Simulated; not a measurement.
# How fast states decay through Bi2Te2S

Wanted: the complex bands of Bi2Te2S across its gap.

Program: an electronic-structure code. Level of theory: PBE DFT, plane waves, PAW files, in the first sound run; inputs show where later runs differ. Results are calculated unless marked as measured.

Report form: the programs' logs are mostly left out.

## 1. Set-up

The structure is trigonal, space group R3m (No. 160). Conventional cell: a = 4.317 Å, b = 4.317 Å, c = 30.168 Å, α = 90.00°, β = 90.00°, γ = 120.00°. Nearest to Bi lie 6 Te at 3.06 to 3.31 Å. Nearest to Bi lie 3 S at 2.81 Å and 3 Te at 3.24 Å. Te has 6 Bi at 3.24 to 3.31 Å nearest. Nearest to Te lie 3 Bi at 3.06 Å. Nearest to S lie 3 Bi at 2.81 Å. Farther neighbours and most contacts between anions are not listed.

## 2. The bulk crystal and its band edges

The energy window and the wavevectors of the next steps follow from the band edges, so these are searched first, off the mesh as well.

The input, input.yaml:

```yaml
crystal:
  lattice:
    - [2.1584051215, 1.2461557779, 10.0561645489]
    - [-2.1584051215, 1.2461557779, 10.0561645489]
    - [0.0, -2.4923115558, 10.0561645489]
  atoms:
    - { symbol: Bi, position: [0.599054, 0.599054, 0.599054] }
    - { symbol: Bi, position: [0.406365, 0.406365, 0.406365] }
    - { symbol: Te, position: [0.004634, 0.004634, 0.004634] }
    - { symbol: Te, position: [0.20698, 0.20698, 0.20698] }
    - { symbol: S, position: [0.782966, 0.782966, 0.782966] }
kpoints:
  mp_grid: { grid: [6, 6, 6] }
  band_path: { path: [VBM, CBM], npoints: 30 }
scf:
  occupations: { method: fixed }
hamiltonian:
  xc: pbe
output:
  eigenvalues: true
```

Started as:

```bash
$ dft run input.yaml --threads 2 --pin off --max-ram 4096MiB --backend cpu --events-out ev --progress --plain --runs-dir out
```

Run time: 2.2 min. Hardware: 2 threads of Arm Neoverse N1, shared host; peak memory 0.45 GiB.

Numbers from this step:

* free energy: -39656.2922 eV
* Fermi energy: 8.006 eV
* gap on the k-mesh: 0.8259 eV
* gap on path: 0.7447 eV, by band count; negative where bands overlap
* direct gap on path: 0.8259 eV
* edge places on path: 0, 0.2857 1/A along the path

The electronic bands at the labelled points (eV, zero at the Fermi level (highest filled level under fixed occupations); # counts the bands kept):

```tsv
point	#6	#7	#8	#9	#10	#11	#12	#13
VBM	-1.18	-1.10	-0.57	-0.41	0.08	1.08	1.45	1.57
halfway	-1.09	-0.93	-0.61	-0.41	0.00	0.95	1.44	1.56
CBM	-1.06	-1.06	-0.41	-0.41	0.00	0.83	1.39	1.39
```

The searched edges give 0.745 eV, under the 0.826 eV of the mesh, which misses an edge.

## 3. Decaying states in the gap

This step: PBE DFT, plane waves, PAW files; complex bands by layer matching along the plane's normal.

The same crystal is laid in a cell whose first two vectors span the (001) plane (indices of the standard conventional cell, whose axes can be ordered otherwise than in the bulk input). At fixed energy and wavevector in the plane the solver finds all kz, real and complex. A few wavevectors are listed, (0, 0), (0, -0.0755) and (0.5, 0) in units of the plane's reciprocal vectors; the slowest state needn't be among them.

The input, input.yaml:

```yaml
crystal:
  lattice:
    - [4.316810243, 0.0, 0.0]
    - [2.1584051215, 3.7384673338, 0.0]
    - [2.1584051215, 1.2461557779, 10.0561645489]
  atoms:
    - { symbol: Bi, position: [0.599054, 0.599054, 0.202838] }
    - { symbol: Bi, position: [0.406365, 0.406365, 0.780905] }
    - { symbol: Te, position: [0.004634, 0.004634, 0.986098] }
    - { symbol: Te, position: [0.20698, 0.20698, 0.37906] }
    - { symbol: S, position: [0.782966, 0.782966, 0.651102] }
kpoints:
  mp_grid: { grid: [6, 6, 6] }
scf:
  occupations: { method: fixed }
hamiltonian:
  xc: pbe
output:
  eigenvalues: true
  transmission:
    leads: [[0, 0]]
    kpoints: [[0.0, 0.0], [0.0, -0.0755], [0.5, 0.0]]
    e_range: [-1.0, 1.74]
    de: 0.05
```

It took 1.9 min on 2 threads; peak memory 0.51 GiB.

Numbers from this step:

| Quantity | Value |
| --- | --- |
| level to which the leads are filled | 0.4129 eV from the Fermi level |
| decay constant at the filling level, zone centre | 0.2308 Å⁻¹ |
| decay constant at the filling level, slowest listed point | 0.13 Å⁻¹ |

K parallel (0, 0); values up to 1.5 1/Å, a degenerate pair printed once or twice; energies at which all values exceed this have no row. The Im kz of the slowest decaying states by energy, zero at the highest filled level on the SCF mesh:

```tsv
energy (eV)	decay 1 (Å⁻¹)	decay 2 (Å⁻¹)	decay 3 (Å⁻¹)	decay 4 (Å⁻¹)
-1.000	0.0783	0.299	0.761	0.822
-0.800	0.208	0.327	0.714	0.820
-0.600	0.150	0.347	0.657	0.815
-0.400	0.0531	0.367	0.578	0.807
-0.200	0.223	0.416	0.433	0.799
0.000	0.00699	0.268	0.512	0.789
0.200	0.236	0.286	0.559	0.777
0.400	0.231	0.289	0.580	0.765
0.600	0.191	0.279	0.588	0.752
0.800	0.0747	0.258	0.591	0.738
1.000	0.224	0.589	0.724	0.902
1.200	0.166	0.176	0.584	0.708
1.400	0.219	0.578	0.691	0.877
1.600	0.235	0.570	0.674	0.863
```

K parallel (0, -0.0755); values up to 1.5 1/Å, a degenerate pair printed once or twice; energies at which all values exceed this have no row. Table of Im kz of the slowest decaying states by energy, zero at the highest filled level on the SCF mesh:

```tsv
energy (eV)	decay 1 (Å⁻¹)	decay 2 (Å⁻¹)	decay 3 (Å⁻¹)	decay 4 (Å⁻¹)
-1.00	0.189	0.226	0.814	0.931
-0.90	0.0926	0.213	0.229	0.802
-0.80	0.109	0.213	0.225	0.789
-0.70	0.0384	0.195	0.215	0.775
-0.55	0.0916	0.109	0.190	0.752
-0.45	0.167	0.210	0.737	0.903
-0.35	0.118	0.136	0.267	0.722
-0.25	0.085	0.192	0.303	0.709
-0.15	0.231	0.326	0.696	0.901
-0.05	0.255	0.340	0.685	0.887
0.00	0.264	0.344	0.680	0.879
0.10	0.0507	0.277	0.349	0.671
0.20	0.120	0.285	0.347	0.662
0.30	0.154	0.290	0.340	0.655
0.40	0.177	0.291	0.327	0.648
0.50	0.195	0.289	0.308	0.643
0.60	0.213	0.280	0.285	0.637
0.75	0.207	0.251	0.274	0.630
0.85	0.177	0.242	0.263	0.625
0.95	0.129	0.227	0.248	0.621
1.05	0.206	0.230	0.616	0.761
1.15	0.175	0.208	0.611	0.750
1.25	0.104	0.135	0.178	0.607
1.40	0.0571	0.108	0.168	0.600
1.50	0.180	0.595	0.713	0.888
1.60	0.188	0.590	0.702	0.883
1.70	0.0513	0.196	0.584	0.692
```

K parallel (0.5, 0); values up to 1.5 1/Å, a degenerate pair printed once or twice; energies at which all values exceed this have no row. Table of Im kz of the slowest decaying states by energy, zero at the highest filled level on the SCF mesh:

```tsv
energy (eV)	decay 1 (Å⁻¹)	decay 2 (Å⁻¹)	decay 3 (Å⁻¹)	decay 4 (Å⁻¹)
-1.000	0.00861	0.0913	0.723	-
-0.800	0.705	-	-	-
-0.600	0.0623	0.0716	0.687	-
-0.400	0.107	0.156	0.668	-
-0.200	0.0863	0.128	0.196	0.649
0.000	0.114	0.141	0.219	0.629
0.200	0.127	0.148	0.232	0.609
0.400	0.130	0.151	0.239	0.587
0.600	0.122	0.151	0.240	0.565
0.800	0.102	0.146	0.235	0.541
1.000	0.0479	0.137	0.226	0.516
1.200	0.123	0.211	0.489	-
1.400	0.100	0.190	0.460	-
1.600	0.0594	0.158	0.427	-
```

At the listed wavevectors the last open channel is at +0.05 eV and the next at +0.85 eV on the grid. At +0.40 eV, the grid energy nearest the filling level (the middle of the gap on the SCF mesh), the slowest state at the listed wavevectors decays with κ = 0.13 Å⁻¹, its amplitude falling by e over 7.7 Å. Through 1 nm of this crystal that state's transmission falls by exp(−2 × 0.13 Å⁻¹ × 10 Å) = 0.074.

## 4. Decay over the two-dimensional zone

The listed points could miss the slowest state, so one energy near mid-gap is solved on a mesh of 14×14.

input.yaml: that of step 3 with these lines changed.

```diff
@@ -19,6 +19,2 @@
   eigenvalues: true
-  transmission:
-    leads: [[0, 0]]
-    kpoints: [[0.0, 0.0], [0.0, -0.0755], [0.5, 0.0]]
-    e_range: [-1.0, 1.74]
-    de: 0.05
+  transmission: { leads: [[0, 0]], kmesh: [14, 14], e_range: [0.37, 0.38], de: 0.05 }
```

Elapsed: 62 s, on 2 threads; peak memory 0.57 GiB; 1.7 min of CPU time.

This step gave:

```yaml
least_decay_constant_on_the_mesh: 0.1302 Å⁻¹
```

Slowest decay constant (1/Å; 0 where a channel is open) over k1 and k2. At 0.3700 eV from the Fermi level.

Values, 14 rows by 14 columns:
```
0.152 0.152 0.154 0.160 0.154 0.152 0.152 0.131 0.155 0.160 0.169 0.160 0.155 0.131
0.153 0.154 0.157 0.157 0.154 0.153 0.155 0.134 0.162 0.159 0.159 0.162 0.134 0.155
0.159 0.160 0.157 0.160 0.159 0.160 0.162 0.135 0.171 0.137 0.171 0.135 0.162 0.160
0.159 0.154 0.154 0.159 0.169 0.159 0.171 0.155 0.207 0.207 0.155 0.171 0.159 0.169
0.153 0.152 0.153 0.160 0.159 0.137 0.207 0.158 0.224 0.158 0.207 0.137 0.159 0.160
0.152 0.152 0.155 0.162 0.171 0.207 0.224 0.185 0.185 0.224 0.207 0.171 0.162 0.155
0.130 0.131 0.134 0.135 0.155 0.158 0.185 0.234 0.185 0.158 0.155 0.135 0.134 0.131
0.152 0.155 0.162 0.171 0.207 0.224 0.185 0.185 0.224 0.207 0.171 0.162 0.155 0.152
0.153 0.160 0.159 0.137 0.207 0.158 0.224 0.158 0.207 0.137 0.159 0.160 0.153 0.152
0.159 0.169 0.159 0.171 0.155 0.207 0.207 0.155 0.171 0.159 0.169 0.159 0.154 0.154
0.159 0.160 0.162 0.135 0.171 0.137 0.171 0.135 0.162 0.160 0.159 0.160 0.157 0.160
0.153 0.155 0.134 0.162 0.159 0.159 0.162 0.134 0.155 0.153 0.154 0.157 0.157 0.154
0.152 0.131 0.155 0.160 0.169 0.160 0.155 0.131 0.152 0.152 0.154 0.160 0.154 0.152
0.130 0.152 0.153 0.159 0.159 0.153 0.152 0.130 0.152 0.153 0.159 0.159 0.153 0.152
```
Columns: k1 (b1) from -0.5 to 0.429; rows upwards: k2 (b2) from -0.5 to 0.429.

The least value on the mesh is 0.130 Å⁻¹ at +0.37 eV. At that energy the listed points give about 0.130 Å⁻¹ by interpolation, so the mesh holds no clearly slower state.

## 5. Band edges under strain, strain -0.01

This step: PBE DFT, plane waves, PAW files.

The edges again under strain -0.01, with the ions at fixed fractions.

The input, input.yaml:

```yaml
crystal:
  lattice:
    - [4.2736421406, 0.0, 0.0]
    - [2.1368210703, 3.7010826605, 0.0]
    - [2.1368210703, 1.2336942201, 10.0561645489]
  atoms:
    - { symbol: Bi, position: [0.599054, 0.599054, 0.202838] }
    - { symbol: Bi, position: [0.406365, 0.406365, 0.780905] }
    - { symbol: Te, position: [0.004634, 0.004634, 0.986098] }
    - { symbol: Te, position: [0.20698, 0.20698, 0.37906] }
    - { symbol: S, position: [0.782966, 0.782966, 0.651102] }
kpoints:
  mp_grid: { grid: [6, 6, 6] }
  band_path: { path: [VBM, CBM], npoints: 30 }
scf:
  occupations: { method: fixed }
hamiltonian:
  xc: pbe
output:
  eigenvalues: true
```

Elapsed: 2.1 min, on 2 threads; peak memory 0.45 GiB; 3.6 min of CPU time.

Numbers from this step:

```yaml
free_energy: -39656.2762 eV
fermi_energy: 8.316 eV
gap_on_the_k_mesh: 0.8744 eV
gap_on_path: 0.7925 eV, by band count; negative where bands overlap
direct_gap_on_path: 0.8744 eV
edge_places_on_path: 0, 0.2849 1/A along the path
```

The electronic bands at the labelled points (eV, zero at the Fermi level (highest filled level under fixed occupations); # counts the bands kept):

```tsv
point	#6	#7	#8	#9	#10	#11	#12	#13
VBM	-1.20	-1.14	-0.57	-0.40	0.08	1.10	1.50	1.58
halfway	-1.10	-0.95	-0.62	-0.40	0.00	1.00	1.45	1.58
CBM	-1.07	-1.07	-0.41	-0.41	0.00	0.87	1.41	1.41
```

The searched edges give 0.793 eV, under the 0.874 eV of the mesh, which misses an edge.

## 6. Complex bands under strain, strain -0.01

This step: PBE DFT, plane waves, PAW files; complex bands by layer matching along the plane's normal.

The complex bands of the strained cell.

input.yaml: that of step 5 with these lines changed.

```diff
@@ -13,3 +13,2 @@
   mp_grid: { grid: [6, 6, 6] }
-  band_path: { path: [VBM, CBM], npoints: 30 }
 scf:
@@ -20 +19,6 @@
   eigenvalues: true
+  transmission:
+    leads: [[0, 0]]
+    kpoints: [[0.0, 0.0], [0.0, 0.0781]]
+    e_range: [-1.0, 1.79]
+    de: 0.06
```

Wall time 75 s (2 threads); peak memory 0.49 GiB; 84 s of CPU time.

This step gave:

```yaml
level_to_which_the_leads_are_filled: 0.4372 eV from the Fermi level
decay_constant_at_the_filling_level_zone_centre: 0.2343 Å⁻¹
decay_constant_at_the_filling_level_slowest_listed_point: 0.1756 Å⁻¹
```

K parallel (0, 0); values up to 1.5 1/Å, a degenerate pair printed once or twice; energies at which all values exceed this have no row. Table of Im kz of the slowest decaying states by energy, zero at the highest filled level on the SCF mesh:

```tsv
energy (eV)	decay 1 (Å⁻¹)	decay 2 (Å⁻¹)	decay 3 (Å⁻¹)	decay 4 (Å⁻¹)
-1.00	0.101	0.376	0.726	0.807
-0.82	0.211	0.390	0.683	0.814
-0.58	0.139	0.412	0.607	0.814
-0.40	0.0433	0.439	0.521	0.811
-0.22	0.215	0.382	0.491	0.805
-0.04	0.262	0.541	0.797	0.959
0.02	0.118	0.271	0.552	0.795
0.20	0.234	0.287	0.574	0.785
0.38	0.239	0.290	0.585	0.775
0.56	0.216	0.284	0.590	0.763
0.80	0.125	0.261	0.589	0.747
0.98	0.232	0.585	0.734	0.908
1.16	0.152	0.186	0.580	0.719
1.34	0.104	0.211	0.572	0.705
1.58	0.244	0.561	0.683	0.869
1.76	0.0654	0.250	0.551	0.667
```

K parallel (0, 0.0781); values up to 1.5 1/Å, a degenerate pair printed once or twice; energies at which all values exceed this have no row. Im kz of the slowest decaying states against energy, zero at the highest filled level on the SCF mesh:

```tsv
energy (eV)	decay 1 (Å⁻¹)	decay 2 (Å⁻¹)	decay 3 (Å⁻¹)	decay 4 (Å⁻¹)
-1.00	0.198	0.213	0.841	0.950
-0.88	0.0957	0.214	0.218	0.829
-0.76	0.0694	0.210	0.211	0.815
-0.64	0.174	0.200	0.800	0.920
-0.58	0.138	0.191	0.791	0.916
-0.46	0.166	0.178	0.774	0.909
-0.34	0.127	0.129	0.247	0.756
-0.22	0.044	0.206	0.288	0.739
-0.10	0.244	0.315	0.722	0.894
0.02	0.267	0.332	0.706	0.891
0.08	0.275	0.337	0.698	0.888
0.20	0.115	0.286	0.341	0.685
0.32	0.153	0.291	0.338	0.672
0.44	0.176	0.292	0.328	0.661
0.56	0.191	0.289	0.310	0.651
0.68	0.201	0.282	0.284	0.642
0.74	0.204	0.268	0.277	0.638
0.86	0.184	0.248	0.265	0.630
0.98	0.132	0.231	0.248	0.622
1.10	0.207	0.225	0.615	0.770
1.22	0.173	0.196	0.608	0.757
1.34	0.132	0.135	0.154	0.601
1.40	0.104	0.124	0.159	0.597
1.52	0.182	0.590	0.723	0.892
1.64	0.193	0.583	0.710	0.885
1.76	0.0591	0.201	0.576	0.696
```

At the listed wavevectors the last open channel is at +0.08 eV and the next at +0.92 eV on the grid. At +0.44 eV, the grid energy nearest the filling level (the middle of the gap on the SCF mesh), the slowest state at the listed wavevectors decays with κ = 0.176 Å⁻¹, its amplitude falling by e over 5.7 Å; the first such run, plane (001), gave 0.177 Å⁻¹ over as many of its listed wavevectors.

## 7. Band edges under strain, strain 0.01

This step: PBE DFT, plane waves, PAW files.

The edges again under strain +0.01, with the ions at fixed fractions.

The input, input.yaml:

```yaml
crystal:
  lattice:
    - [4.3599783454, 0.0, 0.0]
    - [2.1799891727, 3.7758520071, 0.0]
    - [2.1799891727, 1.2586173357, 10.0561645489]
  atoms:
    - { symbol: Bi, position: [0.599054, 0.599054, 0.202838] }
    - { symbol: Bi, position: [0.406365, 0.406365, 0.780905] }
    - { symbol: Te, position: [0.004634, 0.004634, 0.986098] }
    - { symbol: Te, position: [0.20698, 0.20698, 0.37906] }
    - { symbol: S, position: [0.782966, 0.782966, 0.651102] }
kpoints:
  mp_grid: { grid: [6, 6, 6] }
  band_path: { path: [VBM, CBM], npoints: 30 }
scf:
  occupations: { method: fixed }
hamiltonian:
  xc: pbe
output:
  eigenvalues: true
```

Elapsed: 2.2 min, on 2 threads; peak memory 0.46 GiB.

Numbers from this step:

| Item | Value |
| --- | --- |
| free energy | -39656.2846 eV |
| Fermi energy | 7.708 eV |
| gap on the k-mesh | 0.7790 eV |
| gap on path | 0.6981 eV, by band count; negative where bands overlap |
| direct gap on path | 0.7790 eV |
| edge places on path | 0, 0.2853 1/A along the path |

Electronic bands along the path, in eV, zero at the Fermi level (highest filled level under fixed occupations); # counts the bands kept:

```tsv
point	#6	#7	#8	#9	#10	#11	#12	#13
VBM	-1.16	-1.06	-0.58	-0.41	0.08	1.05	1.41	1.55
halfway	-1.08	-0.92	-0.61	-0.41	0.01	0.91	1.42	1.54
CBM	-1.06	-1.06	-0.41	-0.41	0.00	0.78	1.37	1.37
```

The searched edges give 0.698 eV, under the 0.779 eV of the mesh, which misses an edge.

Between step 5 and this run (strain 0.01) the value for the gap on path moves from 0.793 eV to 0.698 eV. That is -47.2 meV per 1 % of strain between these two points.

(Continued in part 2 of 2.)

[Logs are printed without paths, hosts, clocks, repeated set-up lines and the standing remarks that a program may print on its own settings, such as how far it seeks lower states.]

[Hosts, paths, dates, database ids (printed as entryN), source tags and the programs' standing remarks are cut or masked in the printed files.]
